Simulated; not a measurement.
# O_i (6-fold void) in SiO2 (P3_221), charge +1

Wanted: the geometry of O_i (6-fold void) at charge +1 in SiO2 (P3_221), and the states that it brings. We take a cell of 72 host atoms with 1 O put in.

Program: an electronic-structure code. Level of theory: plane-wave PAW DFT, PBEsol, HSE06 and PBE0; relaxation and single points of a defect supercell at fixed charge in a uniform background. Results are calculated unless marked as measured.

## Step 1: The starting structure

The cell holds 73 atoms: 24 Si and 49 O. Its edges and angles: a = 9.896 Å, b = 9.896 Å, c = 10.882 Å, α = 90.0°, β = 90.0°, γ = 120.0°. It derives from SiO2 (space group P3_221). Nearest the centre at fractional (0.463, 0.174, 0.405): O73 at 0.00 Å, O9 at 2.18 Å, Si3 at 2.19 Å, O17 at 2.19 Å, O40 at 2.19 Å, O23 at 2.19 Å, O7 at 2.37 Å, O43 at 2.63 Å. The cell carries charge +1.

Structure file:

```xyz
73
Lattice="9.8965 0.0000 0.0000 -4.9482 8.5706 0.0000 0.0000 0.0000 10.8825" Properties=species:S:1:pos:R:3 pbc="T T T"
Si   -1.1635    2.0152    1.8137
Si    1.3106    2.2701    0.0000
Si    2.3270    0.0000    3.6275
O    -1.0939    3.1405    2.9817
O     0.7926    3.6624    4.7954
O     0.3013    1.7677    1.1679
O     1.3802    1.1448    4.2733
O     2.7754    2.5176    0.6458
O     3.2668    0.6229    2.4595
Si   -1.1635    2.0152    7.2550
Si    1.3106    2.2701    5.4412
Si    2.3270    0.0000    9.0687
O    -1.0939    3.1405    8.4229
O     0.7926    3.6624   10.2367
O     0.3013    1.7677    6.6092
O     1.3802    1.1448    9.7145
O     2.7754    2.5176    6.0870
O     3.2668    0.6229    7.9008
Si   -3.6376    6.3005    1.8137
Si   -1.1635    6.5554    0.0000
Si   -0.1471    4.2853    3.6275
O    -3.5680    7.4258    2.9817
O    -1.6815    7.9477    4.7954
O    -2.1728    6.0530    1.1679
O    -1.0939    5.4301    4.2733
O     0.3013    6.8029    0.6458
O     0.7926    4.9082    2.4595
Si   -3.6376    6.3005    7.2550
Si   -1.1635    6.5554    5.4412
Si   -0.1471    4.2853    9.0687
O    -3.5680    7.4258    8.4229
O    -1.6815    7.9477   10.2367
O    -2.1728    6.0530    6.6092
O    -1.0939    5.4301    9.7145
O     0.3013    6.8029    6.0870
O     0.7926    4.9082    7.9008
Si    3.7848    2.0152    1.8137
Si    6.2589    2.2701    0.0000
Si    7.2752    0.0000    3.6275
O     3.8543    3.1405    2.9817
O     5.7409    3.6624    4.7954
O     5.2495    1.7677    1.1679
O     6.3284    1.1448    4.2733
O     7.7236    2.5176    0.6458
O     8.2150    0.6229    2.4595
Si    3.7848    2.0152    7.2550
Si    6.2589    2.2701    5.4412
Si    7.2752    0.0000    9.0687
O     3.8543    3.1405    8.4229
O     5.7409    3.6624   10.2367
O     5.2495    1.7677    6.6092
O     6.3284    1.1448    9.7145
O     7.7236    2.5176    6.0870
O     8.2150    0.6229    7.9008
Si    1.3106    6.3005    1.8137
Si    3.7848    6.5554    0.0000
Si    4.8011    4.2853    3.6275
O     1.3802    7.4258    2.9817
O     3.2668    7.9477    4.7954
O     2.7754    6.0530    1.1679
O     3.8543    5.4301    4.2733
O     5.2495    6.8029    0.6458
O     5.7409    4.9082    2.4595
Si    1.3106    6.3005    7.2550
Si    3.7848    6.5554    5.4412
Si    4.8011    4.2853    9.0687
O     1.3802    7.4258    8.4229
O     3.2668    7.9477   10.2367
O     2.7754    6.0530    6.6092
O     3.8543    5.4301    9.7145
O     5.2495    6.8029    6.0870
O     5.7409    4.9082    7.9008
O     3.7237    1.4855    4.4089
```

The host's dielectric constants go in as inputs: (2.49, 2.49, 2.52) for the electrons alone, (4.63, 4.63, 4.85) with the ions, from a response run on this crystal (DFPT, PBEsol) at that run's own cell.

The cell's shortest repeat is 9.9 Å.

Spin is on, and the cell's moment is fixed at 1 μB.

## Step 2: Relaxation, PBEsol

Each atom starts 0.05 Å or so off its site in a random direction. Forces are taken at one point at (¼, ¼, ¼). The cell holds 1 electron fewer than the neutral one, with a uniform background that keeps it neutral on the whole. The electron count is odd, so at least one spin is unpaired; this run locks the moment at 1 μB.

Contents of qp1_M1.relax/input.yaml:

```yaml
crystal:
  lattice:
    - [4.94823701, 0.0, 0.0]
    - [-2.4741185, 4.28529895, 0.0]
    - [0.0, 0.0, 5.44124108]
  atoms:
    - { symbol: Si, position: [0.0, 0.470263, 0.333333] }
    - { symbol: Si, position: [0.529737, 0.529737, 0.0] }
    - { symbol: Si, position: [0.470263, 0.0, 0.666667] }
    - { symbol: O, position: [0.145358, 0.732865, 0.547981] }
    - { symbol: O, position: [0.587508, 0.854642, 0.881314] }
    - { symbol: O, position: [0.267135, 0.412492, 0.214648] }
    - { symbol: O, position: [0.412492, 0.267135, 0.785352] }
    - { symbol: O, position: [0.854642, 0.587508, 0.118686] }
    - { symbol: O, position: [0.732865, 0.145358, 0.452019] }
  supercell: [2, 2, 2]
  defects:
    - { interstitial: { symbol: O, position: [0.462931, 0.173328, 0.405135] } }
total_charge: 1
basis:
  ecutwfc: 420
  xc_grid: 2
hamiltonian:
  xc: pbesol
  pseudopotentials: { kind: paw, paw: { folder: soft_1 }, xc_functional: pbe }
kpoints:
  mp_grid: { grid: [1, 1, 1], shift: [0.25, 0.25, 0.25] }
magnetization:
  spin_polarized: true
  initial_magnetization: 1
  spin_locking: { lock_magnetization: hard }
scf:
  occupations: { method: fixed }
  max_iter: 80
output:
  forces: true
  charged_corrections:
    epsilon: [2.49, 2.49, 2.52]
    static_epsilon: [4.63, 4.63, 4.85]
    defect_position: [0.463281, 0.173531, 0.405135]
relax:
  f_tol: 0.02
  max_steps: 60
  random_displacement: { amplitude: 0.05, seed: 2747 }
checkpoint:
  write: "../qp1_M1.relax.run"
  compress: false
  write_wavefunctions: true
  write_every: 100000
```

Started as:

```console
$ dft run input.yaml --threads 8 --pin off --max-ram 18841MiB --backend cpu --events-out ev --progress --plain --runs-dir out
```

Numbers of over 12 decimals in the logs are rounded to 6 here.

Log:

```text
[... repeated set-up lines and file paths are left out, and long positions are rounded to six places ...]
Engine: dft, aarch64-unknown-linux-gnu
Pseudopotentials: kind: paw
Pseudopotential: Si, paw, valence charge 4, recommended cutoff 420 eV (normal), soft_1/Si.paw
Pseudopotential: O, paw, valence charge 6, recommended cutoff 420 eV (normal), soft_1/O.paw
Functional definition: PBEsol
  exchange = pbesol_x
  correlation = pbesol_c
Crystal: 73 atoms, lattice volume = 923.038 Å³
Basis set: ecut = 420 eV, 18049 PW (Γ), exchange–correlation on 144×144×150 points (8 copies of the dense FFT grid, shifted against one another)
Bands: 268, of which v1, the nominal top of the filled ones, is band 195 counted from 1 (194 counted from 0)
Symmetry: 1 space group operations
k-points: 1
Non-local potential: Si, projectors of the file, l = 0: 2, l = 1: 2, l = 2: 1
Non-local potential: O, projectors of the file, l = 0: 2, l = 1: 2, l = 2: 1
PAW form: soft (Blöchl's): semilocal exchange-correlation on the pseudo side does not see the compensation charge
PAW frozen core: Si, regenerated for the run's functional, and the local potential with it (the file was generated under x = pbe(κ = 0.804, μ = 0.219515), c = pbe(β = 0.066725))
PAW frozen core: O, regenerated for the run's functional, and the local potential with it (the file was generated under x = pbe(κ = 0.804, μ = 0.219515), c = pbe(β = 0.066725))
PAW one-centre angular grid: Si, 110 points (default); XC on 64 Gauss nodes
PAW one-centre angular grid: O, 110 points (default); XC on 64 Gauss nodes
Initial density: superposition of atomic densities (chi_scale 0.1, normalization cell, long waves kept (reshape's long-wave potential 0.17 eV rms))
Starting moments: Σ|m| = 1 μB on 73 of 73 sites
Initial wavefunctions: pseudopotential atomic-orbital guess
Functional: x = pbesol(κ = 0.804, μ = 0.123457), c = pbesol(β = 0.046)
SCF iter   1: F=—  HF=-42514.329355 eV  |F-HF|=—  |Δ(HF+E_count)|=         —  Δρ=6.97e-2 (↑6.53e-2 ↓6.97e-2)  dr2=1.52e2  dr2_m=1.08e0  M=1.000 μB ∫|m|=1.049 μB  β_m=0.30  ethr=3.10e-3  ⟨swp⟩=5.0  Hψ=1744  notcnv=0  defer=136
preconditioner: auto → Resta (q_TF=auto, 2.362 Å⁻¹)  ε∞=2.8  [insulator: Δε(μ)=0.106 eV  Ē_g=17.820 eV  n_scr=212 (ndim 8)  ℏωp=24.1 eV  f_vac=0.007  ε∞_Penn≈2.8]
spin=Collinear: Resta preconditioning applied to the charge; magnetization (m = ρ↑ − ρ↓) channel mixes plain (no charge-response kernel on spin).
SCF iter   2: F=—  HF=-42480.109046 eV  |F-HF|=—  |Δ(HF+E_count)|=    3.42e1  Δρ=3.14e-2 (↑3.14e-2 ↓3.06e-2)  dr2=3.14e1  dr2_m=3.97e-1  M=1.000 μB ∫|m|=1.082 μB  β_m=0.40  ethr=3.10e-3  ⟨swp⟩=4.0  Hψ=958  notcnv=0  defer=143
SCF iter   3: F=—  HF=-42473.819682 eV  |F-HF|=—  |Δ(HF+E_count)|=    6.29e0  Δρ=2.16e-2 (↑2.06e-2 ↓2.16e-2)  dr2=9.46e0  dr2_m=3.31e-1  M=1.000 μB ∫|m|=1.089 μB  β_m=0.40  ethr=3.10e-3  ⟨swp⟩=3.0  Hψ=898  notcnv=0  defer=143
SCF iter   4: F=—  HF=-42473.905583 eV  |F-HF|=—  |Δ(HF+E_count)|=   8.59e-2  Δρ=2.36e-2 (↑2.36e-2 ↓2.31e-2)  dr2=2.91e1  dr2_m=4.10e-2  M=1.000 μB ∫|m|=1.060 μB  β_m=0.49  ethr=2.43e-3  ⟨swp⟩=2.5  Hψ=800  notcnv=0  defer=143  recentre
SCF iter   5: F=—  HF=-42474.428926 eV  |F-HF|=—  |Δ(HF+E_count)|=   5.23e-1  Δρ=1.57e-2 (↑1.47e-2 ↓1.57e-2)  dr2=7.01e0  dr2_m=1.08e-1  M=1.000 μB ∫|m|=1.164 μB  β_m=0.42  ethr=2.43e-3  ⟨swp⟩=3.0  Hψ=701  notcnv=0  defer=143
SCF iter   6: F=—  HF=-42473.825289 eV  |F-HF|=—  |Δ(HF+E_count)|=   6.04e-1  Δρ=9.75e-3 (↑9.75e-3 ↓9.72e-3)  dr2=3.60e0  dr2_m=4.83e-2  M=1.000 μB ∫|m|=1.238 μB  β_m=0.56  ethr=1.80e-3  ⟨swp⟩=2.0  Hψ=557  notcnv=0  defer=143
SCF iter   7: F=—  HF=-42473.609200 eV  |F-HF|=—  |Δ(HF+E_count)|=   2.16e-1  Δρ=8.70e-3 (↑8.70e-3 ↓7.00e-3)  dr2=2.43e0  dr2_m=1.13e-1  M=1.000 μB ∫|m|=1.478 μB  β_m=0.48  ethr=9.26e-4  ⟨swp⟩=2.0  Hψ=598  notcnv=0  defer=143
SCF iter   8: F=—  HF=-42473.469546 eV  |F-HF|=—  |Δ(HF+E_count)|=   1.40e-1  Δρ=6.37e-3 (↑6.31e-3 ↓6.37e-3)  dr2=1.45e0  dr2_m=1.53e-1  M=1.000 μB ∫|m|=1.599 μB  β_m=0.74  ethr=6.25e-4  ⟨swp⟩=2.0  Hψ=555  notcnv=0  defer=140
SCF iter   9: F=—  HF=-42473.486616 eV  |F-HF|=—  |Δ(HF+E_count)|=   1.71e-2  Δρ=5.25e-3 (↑4.57e-3 ↓5.25e-3)  dr2=1.10e0  dr2_m=6.95e-2  M=1.000 μB ∫|m|=1.825 μB  β_m=0.86  ethr=3.72e-4  ⟨swp⟩=2.5  Hψ=698  notcnv=0  defer=143
SCF iter  10: F=—  HF=-42473.401033 eV  |F-HF|=—  |Δ(HF+E_count)|=   8.56e-2  Δρ=4.07e-3 (↑4.07e-3 ↓3.96e-3)  dr2=6.67e-1  dr2_m=1.19e-2  M=1.000 μB ∫|m|=1.882 μB  β_m=0.70  ethr=2.84e-4  ⟨swp⟩=3.0  Hψ=824  notcnv=0  defer=143
SCF iter  11: F=—  HF=-42473.366220 eV  |F-HF|=—  |Δ(HF+E_count)|=   3.48e-2  Δρ=2.79e-3 (↑2.58e-3 ↓2.79e-3)  dr2=4.04e-1  dr2_m=3.56e-3  M=1.000 μB ∫|m|=1.895 μB  β_m=0.75  ethr=1.71e-4  ⟨swp⟩=2.0  Hψ=625  notcnv=0  defer=143
SCF iter  12: F=—  HF=-42473.674136 eV  |F-HF|=—  |Δ(HF+E_count)|=   3.08e-1  Δρ=1.99e-2 (↑1.99e-2 ↓1.87e-3)  dr2=5.66e0  dr2_m=8.94e-1  M=1.000 μB ∫|m|=2.990 μB  β_m=0.62  ethr=1.04e-4  ⟨swp⟩=2.5  Hψ=702  notcnv=0  defer=143  recentre
SCF iter  13: F=—  HF=-42473.411713 eV  |F-HF|=—  |Δ(HF+E_count)|=   2.62e-1  Δρ=1.58e-2 (↑1.58e-2 ↓1.10e-3)  dr2=3.27e0  dr2_m=5.97e-1  M=1.000 μB ∫|m|=2.959 μB  β_m=0.25  ethr=1.04e-4  ⟨swp⟩=2.5  Hψ=704  notcnv=0  defer=143
SCF iter  14: F=—  HF=-42473.425621 eV  |F-HF|=—  |Δ(HF+E_count)|=   1.39e-2  Δρ=4.61e-3 (↑4.61e-3 ↓2.45e-3)  dr2=7.76e-1  dr2_m=1.47e-2  M=1.000 μB ∫|m|=1.888 μB  β_m=0.21  ethr=1.04e-4  ⟨swp⟩=3.0  Hψ=699  notcnv=0  defer=143
SCF iter  15: F=—  HF=-42473.405673 eV  |F-HF|=—  |Δ(HF+E_count)|=   1.99e-2  Δρ=5.69e-3 (↑5.69e-3 ↓1.45e-3)  dr2=7.13e-1  dr2_m=4.71e-2  M=1.000 μB ∫|m|=1.940 μB  β_m=0.43  ethr=1.04e-4  ⟨swp⟩=2.0  Hψ=701  notcnv=0  defer=143
SCF iter  16: F=—  HF=-42473.363642 eV  |F-HF|=—  |Δ(HF+E_count)|=   4.20e-2  Δρ=3.90e-3 (↑3.90e-3 ↓8.83e-4)  dr2=2.71e-1  dr2_m=2.86e-2  M=1.000 μB ∫|m|=2.035 μB  β_m=0.63  ethr=1.04e-4  ⟨swp⟩=2.0  Hψ=403  notcnv=0  defer=140
SCF iter  17: F=—  HF=-42473.444677 eV  |F-HF|=—  |Δ(HF+E_count)|=   8.10e-2  Δρ=1.33e-2 (↑1.33e-2 ↓5.06e-4)  dr2=2.67e0  dr2_m=3.77e-1  M=1.000 μB ∫|m|=2.999 μB  β_m=0.53  ethr=6.98e-5  ⟨swp⟩=2.0  Hψ=405  notcnv=0  defer=143  recentre
SCF iter  18: F=—  HF=-42473.367097 eV  |F-HF|=—  |Δ(HF+E_count)|=   7.76e-2  Δρ=6.31e-3 (↑6.31e-3 ↓2.73e-4)  dr2=6.37e-1  dr2_m=8.35e-2  M=1.000 μB ∫|m|=2.617 μB  β_m=0.38  ethr=6.98e-5  ⟨swp⟩=2.0  Hψ=405  notcnv=0  defer=143
SCF iter  19: F=—  HF=-42473.374115 eV  |F-HF|=—  |Δ(HF+E_count)|=   7.02e-3  Δρ=5.70e-3 (↑5.70e-3 ↓2.21e-4)  dr2=4.74e-1  dr2_m=6.99e-2  M=1.000 μB ∫|m|=2.024 μB  β_m=0.50  ethr=6.98e-5  ⟨swp⟩=1.5  Hψ=554  notcnv=0  defer=143
[...]
relax step  12: F+E_penalty+E_count = -42477.75717506 eV  Δ(F+E_penalty+E_count) = -5.130e-3 eV  max|allowed force component| = 6.343e-2 eV/Å  Δτ_max = 0.0563 Å  (8 SCF iters, dr2 threshold 1.99e-6 eV, accepted)
relax step  13: F+E_penalty+E_count = -42477.75790682 eV  Δ(F+E_penalty+E_count) = -7.318e-4 eV  max|allowed force component| = 2.434e-2 eV/Å  Δτ_max = 0.0091 Å  (6 SCF iters, dr2 threshold 1.65e-6 eV, accepted)
relax step  14: F+E_penalty+E_count = -42477.75758337 eV  Δ(F+E_penalty+E_count) = +3.234e-4 eV  max|allowed force component| = 5.138e-2 eV/Å  Δτ_max = 0.0288 Å  (9 SCF iters, rejected (line search))
SCF iter   1: F=—  HF=-42477.758016 eV  |F-HF|=—  |Δ(HF+E_count)|=         —  Δρ=9.48e-4 (↑7.00e-4 ↓9.48e-4)  dr2=4.51e-3  dr2_m=2.56e-3  M=1.000 μB ∫|m|=1.075 μB  β_m=0.30  ethr=1.16e-5  ⟨swp⟩=6.0  Hψ=1067  notcnv=0  defer=143
SCF iter   2: F=—  HF=-42477.758365 eV  |F-HF|=—  |Δ(HF+E_count)|=   3.49e-4  Δρ=6.63e-4 (↑5.02e-4 ↓6.63e-4)  dr2=2.06e-3  dr2_m=1.35e-3  M=1.000 μB ∫|m|=1.075 μB  β_m=0.62  ethr=1.16e-6  ⟨swp⟩=2.0  Hψ=944  notcnv=0  defer=143
SCF iter   3: F=—  HF=-42477.759208 eV  |F-HF|=—  |Δ(HF+E_count)|=   8.43e-4  Δρ=2.14e-4 (↑1.53e-4 ↓2.14e-4)  dr2=8.45e-4  dr2_m=4.49e-5  M=1.000 μB ∫|m|=1.075 μB  β_m=0.52  ethr=5.31e-7  ⟨swp⟩=2.0  Hψ=793  notcnv=0  defer=141
SCF iter   4: F=—  HF=-42477.759081 eV  |F-HF|=—  |Δ(HF+E_count)|=   1.27e-4  Δρ=3.71e-5 (↑3.63e-5 ↓3.71e-5)  dr2=1.61e-5  dr2_m=2.88e-6  M=1.000 μB ∫|m|=1.075 μB  β_m=0.72  ethr=2.17e-7  ⟨swp⟩=2.0  Hψ=792  notcnv=0  defer=136
SCF iter   5: F=—  HF=-42477.758059 eV  |F-HF|=—  |Δ(HF+E_count)|=   1.02e-3  Δρ=1.68e-5 (↑1.65e-5 ↓1.68e-5)  dr2=6.79e-6  dr2_m=2.35e-7  M=1.000 μB ∫|m|=1.075 μB  β_m=0.63  ethr=4.13e-9  ⟨swp⟩=2.0  Hψ=789  notcnv=0  defer=136
SCF iter   6: F=—  HF=-42477.758058 eV  |F-HF|=—  |Δ(HF+E_count)|=   1.27e-6  Δρ=3.59e-6 (↑3.59e-6 ↓3.57e-6)  dr2=2.77e-7  dr2_m=4.69e-8  M=1.000 μB ∫|m|=1.075 μB  β_m=0.68  ethr=1.75e-9  ⟨swp⟩=2.0  Hψ=789  notcnv=0  defer=136
iter 7 did not close the SCF: its close was put off for a magnetic moment that had not settled (scf_convergence_deferred on its scf_iter line)
SCF iter   7: F=-42477.758058 eV  HF=-42477.758058 eV  |F-HF|=5.03e-8  |Δ(HF+E_count)|=   1.70e-7  Δρ=1.54e-6 (↑1.36e-6 ↓1.54e-6)  dr2=4.97e-8  dr2_m=5.79e-9  M=1.000 μB ∫|m|=1.075 μB  β_m=0.84  ethr=2.57e-11  ⟨swp⟩=4.0  Hψ=1605  notcnv=0
SCF iter   8: F=-42477.758058 eV  HF=-42477.758058 eV  |F-HF|=2.76e-9  |Δ(HF+E_count)|=   6.19e-8  Δρ=5.69e-7 (↑5.54e-7 ↓5.69e-7)  dr2=8.65e-9  dr2_m=9.11e-11  M=1.000 μB ∫|m|=1.075 μB  ethr=1.28e-11  ⟨swp⟩=2.0  Hψ=1410  notcnv=0
SCF 15 converged in 8 iterations: F = -42477.758058 eV  dr2 = 8.65e-9
relax step  15: F+E_penalty+E_count = -42477.75805844 eV  Δ(F+E_penalty+E_count) = -1.516e-4 eV  max|allowed force component| = 5.804e-3 eV/Å  Δτ_max = 0.0095 Å  (8 SCF iters, accepted)
NSCF: frozen V_eff on 1 k-points
the band table was solved once a step of the walk had ended and its energy, with any forces and stress, was formed, with the checks that follow a solve (2913 applications of the Hamiltonian). They found nothing against the state; [...]
SCF converged after 8 iterations
Stability checked in part: among states of this total moment the steps that led to this state did not find it unstable. No probe was made; neither looks for a lower state of another moment (fixed_total_moment; see scf.lower_state_search)
Magnetization: 1.0000 μB (195.0000 up, 194.0000 down)
Absolute magnetization: 1.0752 μB (∫|ρ↑−ρ↓|, with the PAW one-centre terms)
Spin contamination: 0.0020 ħ² per cell (⟨S²⟩ above its minimum at these occupations)
Per-site moments (μB) at R_I (Å): [(3.5694990793361904e-6, 0.667710), (4.420120265010293e-5, 0.667285), (-0.000315273, 0.664273), [... 70 left out ...]
Free energy (F): -42477.758058 eV
Harris-Foulkes:  -42477.758058 eV  (|F-HF|=2.76e-9)
Internal energy: -42477.758058 eV  (E = F + TS)
E sigma→0 (E₀):  -42477.758058 eV
Fermi energy:    2.401143 (↑ 2.394463, ↓ 2.401143) eV
--- Per-component energies (eV) ---
  E_band       = -1744.694962
  E_kinetic    = 9439.111268
  E_local      = -23843.838252  (includes V_loc(G=0)·N_el)
  E_nonlocal   = 3109.912975
  E_hartree    = 8691.154825
  E_xc         = -4818.530774
  E_vxc        = -5608.512523  (∫ρ·V_xc dr)
  E_paw        = -19687.507809  (= ΣΔE_a)
  E_vpaw       = -2223.721957  (= ΣTr[D̂ρ^β])
  E_aug_tail   = 0.040669  (compensation charges beyond the density's cutoff)
  E_ewald      = -15370.587527
  E_core_change = 2.486565  (= ΣΔE_core)
  E_smearing   = -0.000000  (= −TS)
  E_closure    = 0.000000  (closes the sum)
  E_deformation_potential = 11.774479  (in the stress; not in F)
  Σ components = -42477.758058   (vs F -42477.758058, Δ=0.00e0)
--- Forces (eV/Å), atoms counted from 1 ---
  atom   1  Si     0.00124018    -0.00168717     0.00040903
  atom   2  Si     0.00211992     0.00103680    -0.00022904
  atom   3  Si    -0.00124937     0.00199351    -0.00402478
  [... 3 atoms left out ...]
  atom   7  O      0.00049371    -0.00528193    -0.00005230
  [... 1 atom left out ...]
  atom   9  O      0.00000111    -0.00286915     0.00199238
  [... 7 atoms left out ...]
  atom  17  O      0.00163551    -0.00072390    -0.00393092
  [... 5 atoms left out ...]
  atom  23  O      0.00168057     0.00071175     0.00132996
  [... 13 atoms left out ...]
  atom  37  Si    -0.00123142     0.00103404    -0.00083569
  [... 2 atoms left out ...]
  atom  40  O      0.00127676     0.00032310     0.00056700
  [... 2 atoms left out ...]
  atom  43  O     -0.00160768    -0.00026595    -0.00132260
  [... 7 atoms left out ...]
  atom  51  O     -0.00580445    -0.00188599    -0.00273172
  [... 21 atoms left out ...]
  atom  73  O     -0.00116118     0.00109506     0.00426438
  max |Σ_I F_I| component: 5.79e-6 eV/Å
--- Charged-cell corrections in eV (Makov–Payne, q = +1.000 e, ε = [4.630, 4.630, 4.850]) ---
  F (periodic)     = -42477.758058  (uncorrected; the corrections below are reported, never added to it)
  E_corr1          = +0.446651  (monopole, q²α_M/2ε̄L, of the cell on which ε is isotropic)
  F Makov-Payne    = -42477.311407  (F + E_corr1; no measured alignment; for a localised charge, not one spread in a band: unchecked)
  no potential alignment in this run, which stands beside a crystal: run the host's input off dft write-host-input, and read the two finished runs by dft place-levels (neither reads a slab, a wire or a sheet, whose cell leaves a vacuum)
--- Band table (eV) ---
  k-point 0 ↑: bands = ["-21.3274", "-16.7975", "-16.6819", "-16.5643", [... 260 left out ...] "13.9947", "14.0787", "14.1238", "14.1494"]
  k-point 0 ↓: bands = ["-20.8697", "-16.7918", "-16.6725", "-16.5596", [... 260 left out ...] "14.0003", "14.0877", "14.1298", "14.1559"]
--- Relaxed structure (15 steps of the walk, 13 accepted, 0 SCFs on fresh bases) ---
  F+E_penalty+E_count = -42477.75805844 eV   max|allowed force component| = 5.804e-3 eV/Å
  atoms:
    - { symbol: Si, position: [-0.003887, 0.234898, 0.164432] }
    - { symbol: Si, position: [0.262929, 0.268179, -0.002009] }
    - { symbol: Si, position: [0.226665, -0.004620, 0.332495] }
    [... 3 atoms left out ...]
    - { symbol: O, position: [0.173835, 0.111152, 0.398222] }
    [... 1 atom left out ...]
    - { symbol: O, position: [0.358780, 0.080968, 0.227661] }
    [... 7 atoms left out ...]
    - { symbol: O, position: [0.419981, 0.264070, 0.547875] }
    [... 5 atoms left out ...]
    - { symbol: O, position: [0.288089, 0.922962, 0.438095] }
    [... 13 atoms left out ...]
    - { symbol: Si, position: [0.496568, 0.236586, 0.163488] }
    [... 2 atoms left out ...]
    - { symbol: O, position: [0.579485, 0.373251, 0.267294] }
    [... 2 atoms left out ...]
    - { symbol: O, position: [0.703922, 0.129830, 0.396141] }
    [... 7 atoms left out ...]
    - { symbol: O, position: [0.649656, 0.212504, 0.616789] }
    [... 21 atoms left out ...]
    - { symbol: O, position: [0.472406, 0.226400, 0.444021] }
```

Run time: 3.9 min. Hardware: 8 threads of Arm Neoverse V2, shared host; peak memory 2.7 GiB; 30 min of CPU time.

Relaxation path:

| step | energy less that of the first step (eV) | largest force component (eV/Å) |
| --- | --- | --- |
| 1 | 0.0000 | 3.9154 |
| 2 | -1.6189 | 2.6796 |
| 3 | -2.8500 | 0.5747 |
| 4 | -2.9914 | 0.7584 |
| 5 | -3.4621 | 1.6468 |
| 6 | -3.9504 | 1.2004 |
| 7 | -4.2111 | 0.7909 |
| 8 | -4.1492 | 1.4535 |
| 9 | -4.3457 | 0.3202 |
| 10 | -4.3768 | 0.1492 |
| 11 | -4.3880 | 0.0957 |
| 12 | -4.3931 | 0.0634 |
| 13 | -4.3939 | 0.0243 |
| 14 | -4.3935 | 0.0514 |
| 15 | -4.3940 | 0.0058 |

Relaxation steps 8, 14 were tried and not accepted.

The atoms that moved most (Å, from the sites as typed, ahead of the random displacement, the mean shift of all atoms taken out):

| atom | dx | dy | dz | length |
| --- | --- | --- | --- | --- |
| O73 | -0.168 | 0.453 | 0.422 | 0.642 |
| O17 | 0.075 | -0.256 | -0.126 | 0.295 |
| O7 | -0.209 | -0.194 | 0.059 | 0.291 |
| Si46 | 0.171 | -0.064 | 0.151 | 0.237 |
| Si11 | -0.184 | -0.116 | -0.066 | 0.227 |
| O51 | 0.129 | 0.052 | 0.102 | 0.173 |
| O15 | 0.057 | 0.072 | 0.126 | 0.156 |
| O9 | -0.116 | 0.069 | 0.017 | 0.136 |

The largest force component ends at 0.0058 eV/Å, within the tolerance of 0.02 eV/Å. The energy fell by 4.39 eV, counted from the randomly displaced start.

Neighbours of O73 at the end:

| atom | distance (Å) |
| --- | --- |
| O17 | 1.371 |
| O40 | 2.322 |
| Si11 | 2.499 |
| Si46 | 2.606 |
| O23 | 2.621 |
| O51 | 2.621 |
| O7 | 2.629 |
| Si3 | 2.656 |
| O9 | 2.695 |

Among the atoms that came to bonding distance: O17–O73 1.37 Å (from 2.19).

[end of part 1 of 4]

[Logs are printed without paths, hosts, clocks, repeated set-up lines and the standing remarks that a program may print on its own settings, such as how far it seeks lower states.]

[Hosts, paths, dates, database ids (printed as entryN), source tags and the programs' standing remarks are cut or masked in the printed files.]

[A defect's name tells the site on which it was built; relaxed atoms can leave that site.]

[For some hosts the program warned that the k-mesh of the response run may be too coarse for force constants and the static dielectric constant; such warnings are not shown here.]
